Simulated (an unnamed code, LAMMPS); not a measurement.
# Amorphous 57SiO2-30PbO-13Na2O (mol %) (62 atoms): cheaper and dearer calculations compared

Aim: see how far forces, energy, pressure and gap of amorphous 57SiO2-30PbO-13Na2O (mol %) (62 atoms) move when the settings change, and what each change costs. A setting counts as converged where the r.m.s. difference of forces stays under 1 % of the r.m.s. force.

Main program and level: unnamed code; Kohn-Sham DFT, PBE, PAW (set soft_2), plane waves.

### Step 1. Set-up

The cell holds 62 atoms: 13 Si, 7 Pb, 6 Na and 36 O. Its edges and angles: a = 9.754 Å, b = 9.754 Å, c = 9.754 Å, α = 90.0°, β = 90.0°, γ = 90.0°. 62 atoms (13 Si, 7 Sr, 6 Na, 36 O) placed at random at 3.1 g/cm³, melted at 5000 K for 10 ps at fixed volume with the Morse and Coulomb pair potential with partial charges (Pedone, Malavasi, Menziani, Cormack and Segre, J. Phys. Chem. B 110, 11780 (2006)). Quenched from 5000 K to 300 K at 10 K/ps and fixed volume, held 5 ps, then minimised at fixed cell. Then Sr was replaced by Pb and the cell scaled by 1.008 (the potential has no terms for the new elements, so the cell is a start for a DFT relaxation).

What the set-up can't give: The quench rate of 10 K/ps is many orders above laboratory rates, so the cell is likely richer in defects and strain than a real sample. The starting topology of bonds comes from the classical model, and needn't be the one that DFT or experiment would give. The levels lack spin–orbit coupling, which is large for the heavy elements here.

### Step 2. Making the structure

A classical potential supplies the starting structure, since it reaches far longer times than DFT.

This step: classical MD, Morse and Coulomb pair potential with partial charges (Pedone, Malavasi, Menziani, Cormack and Segre, J. Phys. Chem. B 110, 11780 (2006)) (LAMMPS 22 Jul 2025 - Update 4).

Input file in.lmp:

```
# melt-quench of Si13Sr7Na6O36
units metal
atom_style charge
boundary p p p
region box block 0 9.6761 0 9.6761 0 9.6761
create_box 4 box
mass 1 28.0850   # Si
mass 2 87.6200   # Sr
mass 3 22.9898   # Na
mass 4 15.9990   # O
create_atoms 1 random 13 101555 NULL overlap 1.5 maxtry 2000
create_atoms 2 random 7 101562 NULL overlap 1.5 maxtry 2000
create_atoms 3 random 6 101569 NULL overlap 1.5 maxtry 2000
create_atoms 4 random 36 101576 NULL overlap 1.5 maxtry 2000
pair_style hybrid/overlay pedone 5.5 coul/long 8.0
pair_coeff * * coul/long
pair_coeff 1 4 pedone 0.340554 2.006700 2.100000 1   # Si-O
pair_coeff 2 4 pedone 0.019623 1.886000 3.328330 3   # Sr-O
pair_coeff 3 4 pedone 0.023363 1.763867 3.006315 5   # Na-O
pair_coeff 4 4 pedone 0.042395 1.379316 3.618701 22   # O-O
set type 1 charge 2.4
set type 2 charge 1.2
set type 3 charge 0.6
set type 4 charge -1.2
kspace_style pppm 1.0e-4
neigh_modify delay 0 every 1 check yes
thermo_style custom step time temp pe press density
thermo_modify norm yes
timestep 0.002
thermo 100
min_style cg
minimize 1e-4 1e-4 200 2000
reset_timestep 0
velocity all create 5000 101556 mom yes dist gaussian
# [... 14 lines left out ...]
thermo 1250
fix md all nvt temp 300 300 0.2
run 2500 post no
unfix md
thermo 100
min_style cg
minimize 0 1e-3 2000 20000
write_dump all custom glass.dump id type xs ys zs modify sort id
```

The run is started by

```
$ lmp -in in.lmp -log none -nocite
```

Numbers of over 12 decimals in the logs are rounded to 6 here.

The log of the run:

```text
LAMMPS (22 Jul 2025 - Update 4)
Created orthogonal box = (0 0 0) to (9.6761 9.6761 9.6761)
Created 13 atoms
Created 7 atoms
Created 6 atoms
Created 36 atoms
PPPM initialization ...
  G vector (1/distance) = 0.3763956
  grid = 10 10 10
  estimated relative force accuracy = 6.7238928e-05
   Step          Time           Temp          PotEng         Press         Density
         0   0              0             -3.0013167      584016.79      3.1019703
        71   0.142          0             -13.088509     -9119.4024      3.1019703
Minimization stats:
  Stopping criterion = energy tolerance
[... 36 lines left out ...]
    242500   485            293.18742     -13.187704      5723.3126      3.1019703
    243500   487            351.63028     -13.196259      6774.599       3.1019703
   Step          Time           Temp          PotEng         Press         Density
    243500   487            351.63028     -13.196259      6774.599       3.1019703
    243528   487.056        351.63028     -13.231601      3850.4291      3.1019703
Minimization stats:
  Stopping criterion = linesearch alpha is zero
  Energy initial, next-to-last, final =
     -13.1962586873831  -13.2316013716479  -13.2316013716479
  Force two-norm initial, final = 9.7100024 0.13527329
  Iterations, force evaluations = 28 85
```

### Step 3. Plane-wave single point

This run is the reference for what follows, at a cutoff of 420 eV.

Input file input.yaml:

```yaml
crystal:
  lattice:
    - [9.75351, 0.0, 0.0]
    - [0.0, 9.75351, 0.0]
    - [0.0, 0.0, 9.75351]
  atoms:
    - { symbol: Si, position: [0.89185, 0.45656, 0.16399] }
    - { symbol: Si, position: [0.55877, 0.15441, 0.90794] }
    - { symbol: Si, position: [0.66735, 0.31463, 0.3252] }
    - { symbol: Si, position: [0.38856, 0.91328, 0.45862] }
    - { symbol: Si, position: [0.38348, 0.91582, 0.78276] }
    - { symbol: Si, position: [0.92011, 0.80341, 0.80351] }
    - { symbol: Si, position: [0.04708, 0.71822, 0.09578] }
    - { symbol: Si, position: [0.14886, 0.40489, 0.5637] }
    - { symbol: Si, position: [0.62804, 0.72264, 0.70209] }
    - { symbol: Si, position: [0.00023, 0.67656, 0.52606] }
    - { symbol: Si, position: [0.76043, 0.05383, 0.1341] }
    - { symbol: Si, position: [0.08877, 0.92935, 0.3373] }
    - { symbol: Si, position: [0.09231, 0.23077, 0.29746] }
    - { symbol: Pb, position: [0.35013, 0.43735, 0.14969] }
    - { symbol: Pb, position: [0.64131, 0.47656, 0.9232] }
    - { symbol: Pb, position: [0.6706, 0.69229, 0.32264] }
    - { symbol: Pb, position: [0.78029, 0.02265, 0.49876] }
    - { symbol: Pb, position: [0.49189, 0.26044, 0.59676] }
    - { symbol: Pb, position: [0.25487, 0.61643, 0.81689] }
    - { symbol: Pb, position: [0.92312, 0.21269, 0.83558] }
    - { symbol: Na, position: [0.42654, 0.14124, 0.23182] }
    - { symbol: Na, position: [0.79665, 0.43127, 0.62804] }
    - { symbol: Na, position: [0.12861, 0.03319, 0.01941] }
    - { symbol: Na, position: [0.6537, 0.79875, 0.01775] }
    - { symbol: Na, position: [0.4247, 0.55268, 0.48443] }
    - { symbol: Na, position: [0.35919, 0.77632, 0.14328] }
    - { symbol: O, position: [0.93854, 0.61756, 0.17532] }
    - { symbol: O, position: [0.63906, 0.04554, 0.00806] }
    - { symbol: O, position: [0.29028, 0.41734, 0.6457] }
    - { symbol: O, position: [0.15996, 0.29656, 0.43772] }
    - { symbol: O, position: [0.26757, 0.88312, 0.88755] }
    - { symbol: O, position: [0.5027, 0.79522, 0.79559] }
    - { symbol: O, position: [0.20521, 0.20344, 0.18556] }
    - { symbol: O, position: [0.72972, 0.27913, 0.4705] }
    - { symbol: O, position: [0.01842, 0.08204, 0.3406] }
    - { symbol: O, position: [0.69839, 0.17938, 0.2286] }
    - { symbol: O, position: [0.50975, 0.35742, 0.34355] }
    - { symbol: O, position: [0.6521, 0.81689, 0.5767] }
    - { symbol: O, position: [0.48401, 0.26795, 0.99646] }
    - { symbol: O, position: [0.49124, 0.03866, 0.44486] }
    - { symbol: O, position: [0.01336, 0.71433, 0.69289] }
    - { symbol: O, position: [0.75951, 0.91559, 0.21763] }
    - { symbol: O, position: [0.02738, 0.3699, 0.66294] }
    - { symbol: O, position: [0.45298, 0.06444, 0.81155] }
    - { symbol: O, position: [0.24592, 0.95785, 0.37712] }
    - { symbol: O, position: [0.87632, 0.42269, 0.0064] }
    - { symbol: O, position: [0.58356, 0.56817, 0.67958] }
    - { symbol: O, position: [0.42411, 0.76914, 0.39189] }
    - { symbol: O, position: [0.9923, 0.3514, 0.243] }
    - { symbol: O, position: [0.17626, 0.6214, 0.06521] }
    - { symbol: O, position: [0.34136, 0.90072, 0.62233] }
    - { symbol: O, position: [0.526, 0.6268, 0.08845] }
    - { symbol: O, position: [0.85822, 0.61351, 0.4944] }
    - { symbol: O, position: [0.66128, 0.2322, 0.80657] }
    - { symbol: O, position: [0.08982, 0.84775, 0.19235] }
    - { symbol: O, position: [0.12175, 0.56345, 0.49932] }
    - { symbol: O, position: [0.97768, 0.77466, 0.95585] }
    - { symbol: O, position: [0.02232, 0.82256, 0.44576] }
    - { symbol: O, position: [0.74452, 0.43797, 0.2417] }
    - { symbol: O, position: [0.89849, 0.09226, 0.06264] }
    - { symbol: O, position: [0.9069, 0.95533, 0.75256] }
    - { symbol: O, position: [0.7653, 0.72895, 0.80161] }
kpoints:
  mp_grid: { grid: [2, 2, 2] }
hamiltonian:
  xc: pbe
scf:
  occupations: { method: gaussian, width: 0.025 }
output:
  forces: true
  stress: true
  populations: true
  dos:
    method: { smearing: { sigma: 0.15 } }
    de: 0.1
    projected: { site_lists: { Na: [Na], O: [O], Pb: [Pb], Si: [Si] } }
  eigenvalues: true
  write_density: true
  write_potential: true
  volumetric_format: npy
  elf: true
```

The run is started by

```
$ dft run input.yaml --threads 4 --pin off --max-ram 8192MiB --backend cpu --events-out ev --progress --plain --runs-dir out
```

The log of the run:

```text
Engine: dft, x86_64-unknown-linux-gnu
Pseudopotentials: kind: paw
Pseudopotential: Si, paw, valence charge 4, recommended cutoff 420 eV (normal), Si.paw
Pseudopotential: Pb, paw, valence charge 14, recommended cutoff 420 eV (normal), Pb.paw
Pseudopotential: Na, paw, valence charge 9, recommended cutoff 420 eV (normal), Na.paw
Pseudopotential: O, paw, valence charge 6, recommended cutoff 420 eV (normal), O.paw
[... 5 lines on functional and potentials left out ...]
Crystal: 62 atoms, lattice volume = 927.861 Å³
Basis set: ecut = 420 eV, 18037 PW (Γ), exchange–correlation on 144×144×144 points (8 copies of the dense FFT grid, shifted against one another)
Bands: 272, of which v1, the nominal top of the filled ones, is band 210 counted from 1 (209 counted from 0)
Symmetry: 1 space group operations
Space group: P1 (ITA 1), of the structure as read, at distance tolerance 9.8e-5 Å
k-points: 8
[... 9 lines on functional and potentials left out ...]
Initial density: superposition of atomic densities (neutral atoms: chi_scale 0, normalization atom), corrected by the library's trained network
Initial wavefunctions: pseudopotential atomic-orbital guess
Functional: x = pbe(κ = 0.804, μ = 0.219515), c = pbe(β = 0.066725)
SCF iter   1: F=—  HF=-121001.928457 eV  |F-HF|=—  |Δ(HF+E_count)|=         —  Δρ=2.20e-3  dr2=6.27e-2  ethr=1.77e-3  ⟨swp⟩=6.1  Hψ=9875  notcnv=0  defer=212
preconditioner: auto → Resta (q_TF=auto, 2.391 Å⁻¹)  ε∞=3.1  [insulator: Δε(μ)=2.154 eV  Ē_g=16.919 eV  σ=0.025 eV  W_gap=1.00  n_scr=202 (ndim 8)  ℏωp=24.6 eV  f_vac=0.120  D(μ)=0.00/eV (n_scr^D=0)  ε∞_Penn≈3.1]
SCF iter   2: F=—  HF=-121001.924568 eV  |F-HF|=—  |Δ(HF+E_count)|=   3.89e-3  Δρ=1.19e-3  dr2=1.45e-2  ethr=1.49e-5  ⟨swp⟩=2.0  Hψ=3995  notcnv=0  defer=442
SCF iter   3: F=—  HF=-121001.925932 eV  |F-HF|=—  |Δ(HF+E_count)|=   1.36e-3  Δρ=6.43e-4  dr2=4.93e-3  ethr=3.45e-6  ⟨swp⟩=2.0  Hψ=3124  notcnv=0  defer=442
SCF iter   4: F=—  HF=-121001.925866 eV  |F-HF|=—  |Δ(HF+E_count)|=   6.59e-5  Δρ=1.91e-4  dr2=4.24e-4  ethr=1.17e-6  ⟨swp⟩=2.0  Hψ=3070  notcnv=0  defer=442
SCF iter   5: F=—  HF=-121001.926027 eV  |F-HF|=—  |Δ(HF+E_count)|=   1.61e-4  Δρ=1.62e-4  dr2=2.69e-4  ethr=1.01e-7  ⟨swp⟩=2.0  Hψ=3070  notcnv=0  defer=442
SCF iter   6: F=—  HF=-121001.926017 eV  |F-HF|=—  |Δ(HF+E_count)|=   9.41e-6  Δρ=7.70e-5  dr2=6.42e-5  ethr=6.40e-8  ⟨swp⟩=2.0  Hψ=2878  notcnv=0  defer=442
SCF iter   7: F=—  HF=-121001.927107 eV  |F-HF|=—  |Δ(HF+E_count)|=   1.09e-3  Δρ=2.40e-5  dr2=6.24e-6  ethr=1.53e-8  ⟨swp⟩=2.0  Hψ=3736  notcnv=0  defer=442
SCF iter   8: F=—  HF=-121001.927113 eV  |F-HF|=—  |Δ(HF+E_count)|=   5.37e-6  Δρ=9.48e-6  dr2=1.17e-6  ethr=1.49e-9  ⟨swp⟩=2.0  Hψ=3062  notcnv=0  defer=442
SCF iter   9: F=—  HF=-121001.927114 eV  |F-HF|=—  |Δ(HF+E_count)|=   1.53e-6  Δρ=5.26e-6  dr2=2.75e-7  ethr=2.79e-10  ⟨swp⟩=2.0  Hψ=3366  notcnv=0  defer=442
SCF iter  10: F=-121001.927114 eV  HF=-121001.927114 eV  |F-HF|=3.14e-8  |Δ(HF+E_count)|=   1.95e-7  Δρ=1.82e-6  dr2=3.75e-8  ethr=2.38e-11  ⟨swp⟩=19.2  Hψ=19921  notcnv=0
SCF 1 converged in 10 iterations: F = -121001.927114 eV  dr2 = 3.75e-8
  greatest PAW one-centre occupation: 0.999 electrons in one spin orbital (limit 2), on the Na atom at site 21 (counted from 0), in its partial waves of l = 0
SCF converged after 10 iterations
Free energy (F): -121001.927114 eV
Harris-Foulkes:  -121001.927114 eV  (|F-HF|=3.14e-8)
Internal energy: -121001.927114 eV  (E = F + TS)
E sigma→0 (E₀):  -121001.927114 eV
Fermi energy:    5.911360 eV
--- Per-component energies (eV) ---
  E_band       = -2594.524999
  E_kinetic    = 9712.815017
  E_local      = -33257.811492  (includes V_loc(G=0)·N_el)
  E_nonlocal   = 5190.544858
  E_hartree    = 12456.980887
  E_xc         = -5188.784357
  E_vxc        = -5269.262386  (∫ρ·V_xc dr)
  E_paw        = -86774.655988  (= ΣΔE_a)
  E_vpaw       = -3884.859538  (= ΣTr[D̂ρ^β])
  E_aug_tail   = 0.090977  (compensation charges beyond the density's cutoff)
  E_ewald      = -23141.107016
  E_smearing   = -0.000000  (= −TS)
  E_closure    = 0.000000  (closes the sum)
  Σ components = -121001.927114   (vs F -121001.927114, Δ=0.00e0)
--- Forces (eV/Å), atoms counted from 1 ---
  atom   1  Si     0.66610162    -0.78595908    -0.00317328
  atom   2  Si     0.18077776    -1.20891082     0.67895113
  atom   3  Si     1.17856762    -0.87117149    -1.35328246
  atom   4  Si    -0.65734268    -0.35870565     1.31896904
  atom   5  Si     1.38567464    -0.57837179    -1.50825447
  atom   6  Si    -0.94491191    -0.43771770    -1.37203850
  atom   7  Si    -0.65210193    -1.33539622    -0.01832627
  atom   8  Si    -1.13378522     0.72243149    -0.39635360
  atom   9  Si    -0.11328755     0.93087885     0.58348242
  atom  10  Si     0.34709469    -0.36156432     0.50815161
  atom  11  Si    -0.85051876     1.52902018    -0.78767912
  atom  12  Si     0.75781564    -0.38003383     1.17262228
  atom  13  Si     0.06824921     0.77714863     0.44465934
  atom  14  Pb     0.53371186    -0.08693691    -0.21737356
[...]
atom  61  O      0.02388200     1.89133931    -0.21527867
  atom  62  O      0.29705020    -0.45025507     1.39284489
  max |Σ_I F_I| component: 5.65e-5 eV/Å
--- Stress (GPa, compression-positive) ---
        3.784212       0.069500      -0.622369
        0.069500       1.910212      -1.206952
       -0.622369      -1.206950       2.793254
  P = ⅓ Tr σ = 2.8292 GPa (28.292 kbar)
--- Band table (eV; the first three rows and the last of 8) ---
  k-point 0: bands = ["-45.5618", "-45.5282", "-45.3527", "-45.3025", [... 256 levels ...], "14.0829", "14.1357", "14.2070", "14.3344", "14.3995", "14.4488", "14.4800", "14.5080", "14.5342", "14.6650", "14.6989", "14.7725"]
[...]
--- Löwdin populations: 62 sites ---
  site symbol       q [e]
     0     Si      2.2748
     1     Si      2.3358
     2     Si      2.3373
[...]
61      O      6.8262
  spilling = 0.008733 (of n_electrons = 420.000000)
```

It took 52 s on 4 threads of AMD EPYC 9R14 (Zen 4), shared host; peak memory 5.5 GiB; 3 min of CPU time.

Reading the cycles: dr2 is the Hartree energy of the density residual (eV), the measure of convergence; HF is the Harris–Foulkes estimate of the energy, which meets the free energy F at convergence.

Read from the output:

```yaml
free_energy: -121001.9271 eV
free_energy_per_atom: -1951.6440 eV/atom
scf_cycles: 10
pressure: 2.829 GPa
r_m_s_force_component: 0.8575 eV/Å
longest_force: 3.238 eV/Å
fermi_energy: 5.911 eV
spacing_of_highest_filled_and_lowest_empty_level: 2.061 eV
spilling_of_the_projection: 0.008733
```

The r.m.s. force component of 0.86 eV/Å and the pressure of 2.8 GPa set the scale for the differences below.

### Step 4. Cutoff 500 eV

The basis is enlarged, to see how much basis error the reference still holds. It goes from 420 to 500 eV.

input.yaml, the sections that differ from step 3:

```yaml
output:
  forces: true
  stress: true
  populations: true
  dos:
    method: { smearing: { sigma: 0.08 } }
    de: 0.1
    projected: { site_lists: { Na: [Na], O: [O], Pb: [Pb], Si: [Si] } }
  eigenvalues: true
basis:
  ecutwfc: "500 eV"
# crystal, kpoints, hamiltonian, scf: as in step 3
```

The log of the run:

```text
[...]
Crystal: 62 atoms, lattice volume = 927.861 Å³
Basis set: ecut = 500 eV, 23583 PW (Γ), exchange–correlation on 144×144×144 points (8 copies of the dense FFT grid, shifted against one another)
Bands: 272, of which v1, the nominal top of the filled ones, is band 210 counted from 1 (209 counted from 0)
Symmetry: 1 space group operations
[...]
k-points: 8
[...]
SCF iter   1: F=—  HF=-121002.115510 eV  |F-HF|=—  |Δ(HF+E_count)|=         —  Δρ=2.33e-3  dr2=6.34e-2  ethr=1.77e-3  ⟨swp⟩=6.0  Hψ=9869  notcnv=0  defer=237
[...]
SCF iter   9: F=—  HF=-121002.114461 eV  |F-HF|=—  |Δ(HF+E_count)|=   1.52e-6  Δρ=6.28e-6  dr2=3.77e-7  ethr=2.75e-10  ⟨swp⟩=2.0  Hψ=3366  notcnv=0  defer=442
SCF iter  10: F=-121002.114461 eV  HF=-121002.114461 eV  |F-HF|=4.17e-8  |Δ(HF+E_count)|=   2.02e-7  Δρ=1.52e-6  dr2=3.08e-8  ethr=2.38e-11  ⟨swp⟩=12.5  Hψ=13808  notcnv=0
SCF 1 converged in 10 iterations: F = -121002.114461 eV  dr2 = 3.08e-8
[...]
SCF converged after 10 iterations
Free energy (F): -121002.114461 eV
[...]
Internal energy: -121002.114461 eV  (E = F + TS)
E sigma→0 (E₀):  -121002.114461 eV
Fermi energy:    5.911666 eV
[...]
Σ components = -121002.114461   (vs F -121002.114461, Δ=0.00e0)
--- Forces (eV/Å), atoms counted from 1 ---
  atom   1  Si     0.66631607    -0.78576443    -0.00335928
  atom   2  Si     0.18071315    -1.20864730     0.67897274
  atom   3  Si     1.17826785    -0.87114799    -1.35302476
  atom   4  Si    -0.65667064    -0.35889230     1.31899402
[...]
atom  62  O      0.29697692    -0.45060104     1.39337387
  max |Σ_I F_I| component: 5.63e-5 eV/Å
--- Stress (GPa, compression-positive) ---
        3.793680       0.068745      -0.621764
        0.068745       1.920746      -1.206648
       -0.621763      -1.206646       2.803135
  P = ⅓ Tr σ = 2.8392 GPa (28.392 kbar)
--- Band table (eV; the first three rows and the last of 8) ---
[...]
--- Löwdin populations: 62 sites ---
  site symbol       q [e]
     0     Si      2.2757
     1     Si      2.3366
     2     Si      2.3381
[...]
61      O      6.8253
  spilling = 0.008776 (of n_electrons = 420.000000)
```

It took 54 s on 4 threads; peak memory 6.5 GiB; 3.5 min of CPU time.

Forces differ from the reference by 0.34 meV/Å r.m.s., 0.040 % of their size, well within a tolerance of 1 %; the energy by -3.0 meV/atom.

### Step 5. K-mesh 3×3×3

A denser mesh tests the sampling of the Brillouin zone.

input.yaml: that of step 4 with these lines changed.

```diff
@@ -8,3 +8,3 @@
 kpoints:
-  mp_grid: { grid: [2, 2, 2] }
+  mp_grid: { grid: [3, 3, 3] }
 hamiltonian:
@@ -22,3 +22 @@
   eigenvalues: true
-basis:
-  ecutwfc: "500 eV"
```

The log of the run:

```text
[...]
Crystal: 62 atoms, lattice volume = 927.861 Å³
Basis set: ecut = 420 eV, 18037 PW (Γ), exchange–correlation on 144×144×144 points (8 copies of the dense FFT grid, shifted against one another)
Bands: 272, of which v1, the nominal top of the filled ones, is band 210 counted from 1 (209 counted from 0)
Symmetry: 1 space group operations
[...]
k-points: 14 of 27 (time reversal used)
[...]
SCF iter   1: F=—  HF=-121001.929089 eV  |F-HF|=—  |Δ(HF+E_count)|=         —  Δρ=2.20e-3  dr2=6.27e-2  ethr=1.77e-3  ⟨swp⟩=6.0  Hψ=17210  notcnv=0  defer=401
[...]
SCF iter   9: F=—  HF=-121001.925917 eV  |F-HF|=—  |Δ(HF+E_count)|=   1.48e-6  Δρ=4.91e-6  dr2=2.55e-7  ethr=2.92e-10  ⟨swp⟩=2.0  Hψ=5893  notcnv=0  defer=771
SCF iter  10: F=-121001.925917 eV  HF=-121001.925917 eV  |F-HF|=2.64e-8  |Δ(HF+E_count)|=   2.32e-7  Δρ=1.97e-6  dr2=4.22e-8  ethr=2.38e-11  ⟨swp⟩=13.9  Hψ=22178  notcnv=0
SCF 1 converged in 10 iterations: F = -121001.925917 eV  dr2 = 4.22e-8
[...]
SCF converged after 10 iterations
Free energy (F): -121001.925917 eV
[...]
Internal energy: -121001.925917 eV  (E = F + TS)
E sigma→0 (E₀):  -121001.925917 eV
Fermi energy:    5.911083 eV
[...]
Σ components = -121001.925917   (vs F -121001.925917, Δ=0.00e0)
--- Forces (eV/Å), atoms counted from 1 ---
  atom   1  Si     0.66605197    -0.78593180    -0.00328375
  atom   2  Si     0.18083225    -1.20884275     0.67893831
  atom   3  Si     1.17848456    -0.87102897    -1.35340277
  atom   4  Si    -0.65737735    -0.35870589     1.31906333
[...]
atom  62  O      0.29710612    -0.45019135     1.39283880
  max |Σ_I F_I| component: 5.98e-5 eV/Å
--- Stress (GPa, compression-positive) ---
        3.783756       0.069430      -0.622377
        0.069430       1.909970      -1.206941
       -0.622377      -1.206939       2.792791
  P = ⅓ Tr σ = 2.8288 GPa (28.288 kbar)
--- Band table (eV; the first three rows and the last of 14) ---
[...]
--- Löwdin populations: 62 sites ---
  site symbol       q [e]
     0     Si      2.2748
     1     Si      2.3358
     2     Si      2.3372
[...]
61      O      6.8262
  spilling = 0.008733 (of n_electrons = 420.000000)
```

Run time: 2.2 min. Hardware: 4 threads; peak memory 5.9 GiB; 8.5 min of CPU time.

Forces differ from the reference by 0.057 meV/Å r.m.s., 0.0067 % of their size, well within a tolerance of 1 %; the gap by +0.0099 eV. It took 2.2 min and 10 cycles; the reference's time can't be set against it, since the two runs asked for unlike analyses.

[end of part 1 of 2]

[Logs are printed without paths, hosts, clocks, repeated set-up lines and the standing remarks that a program may print on its own settings, such as how far it seeks lower states.]

[Hosts, paths, dates, database ids (printed as entryN), source tags and the programs' standing remarks are cut or masked in the printed files.]
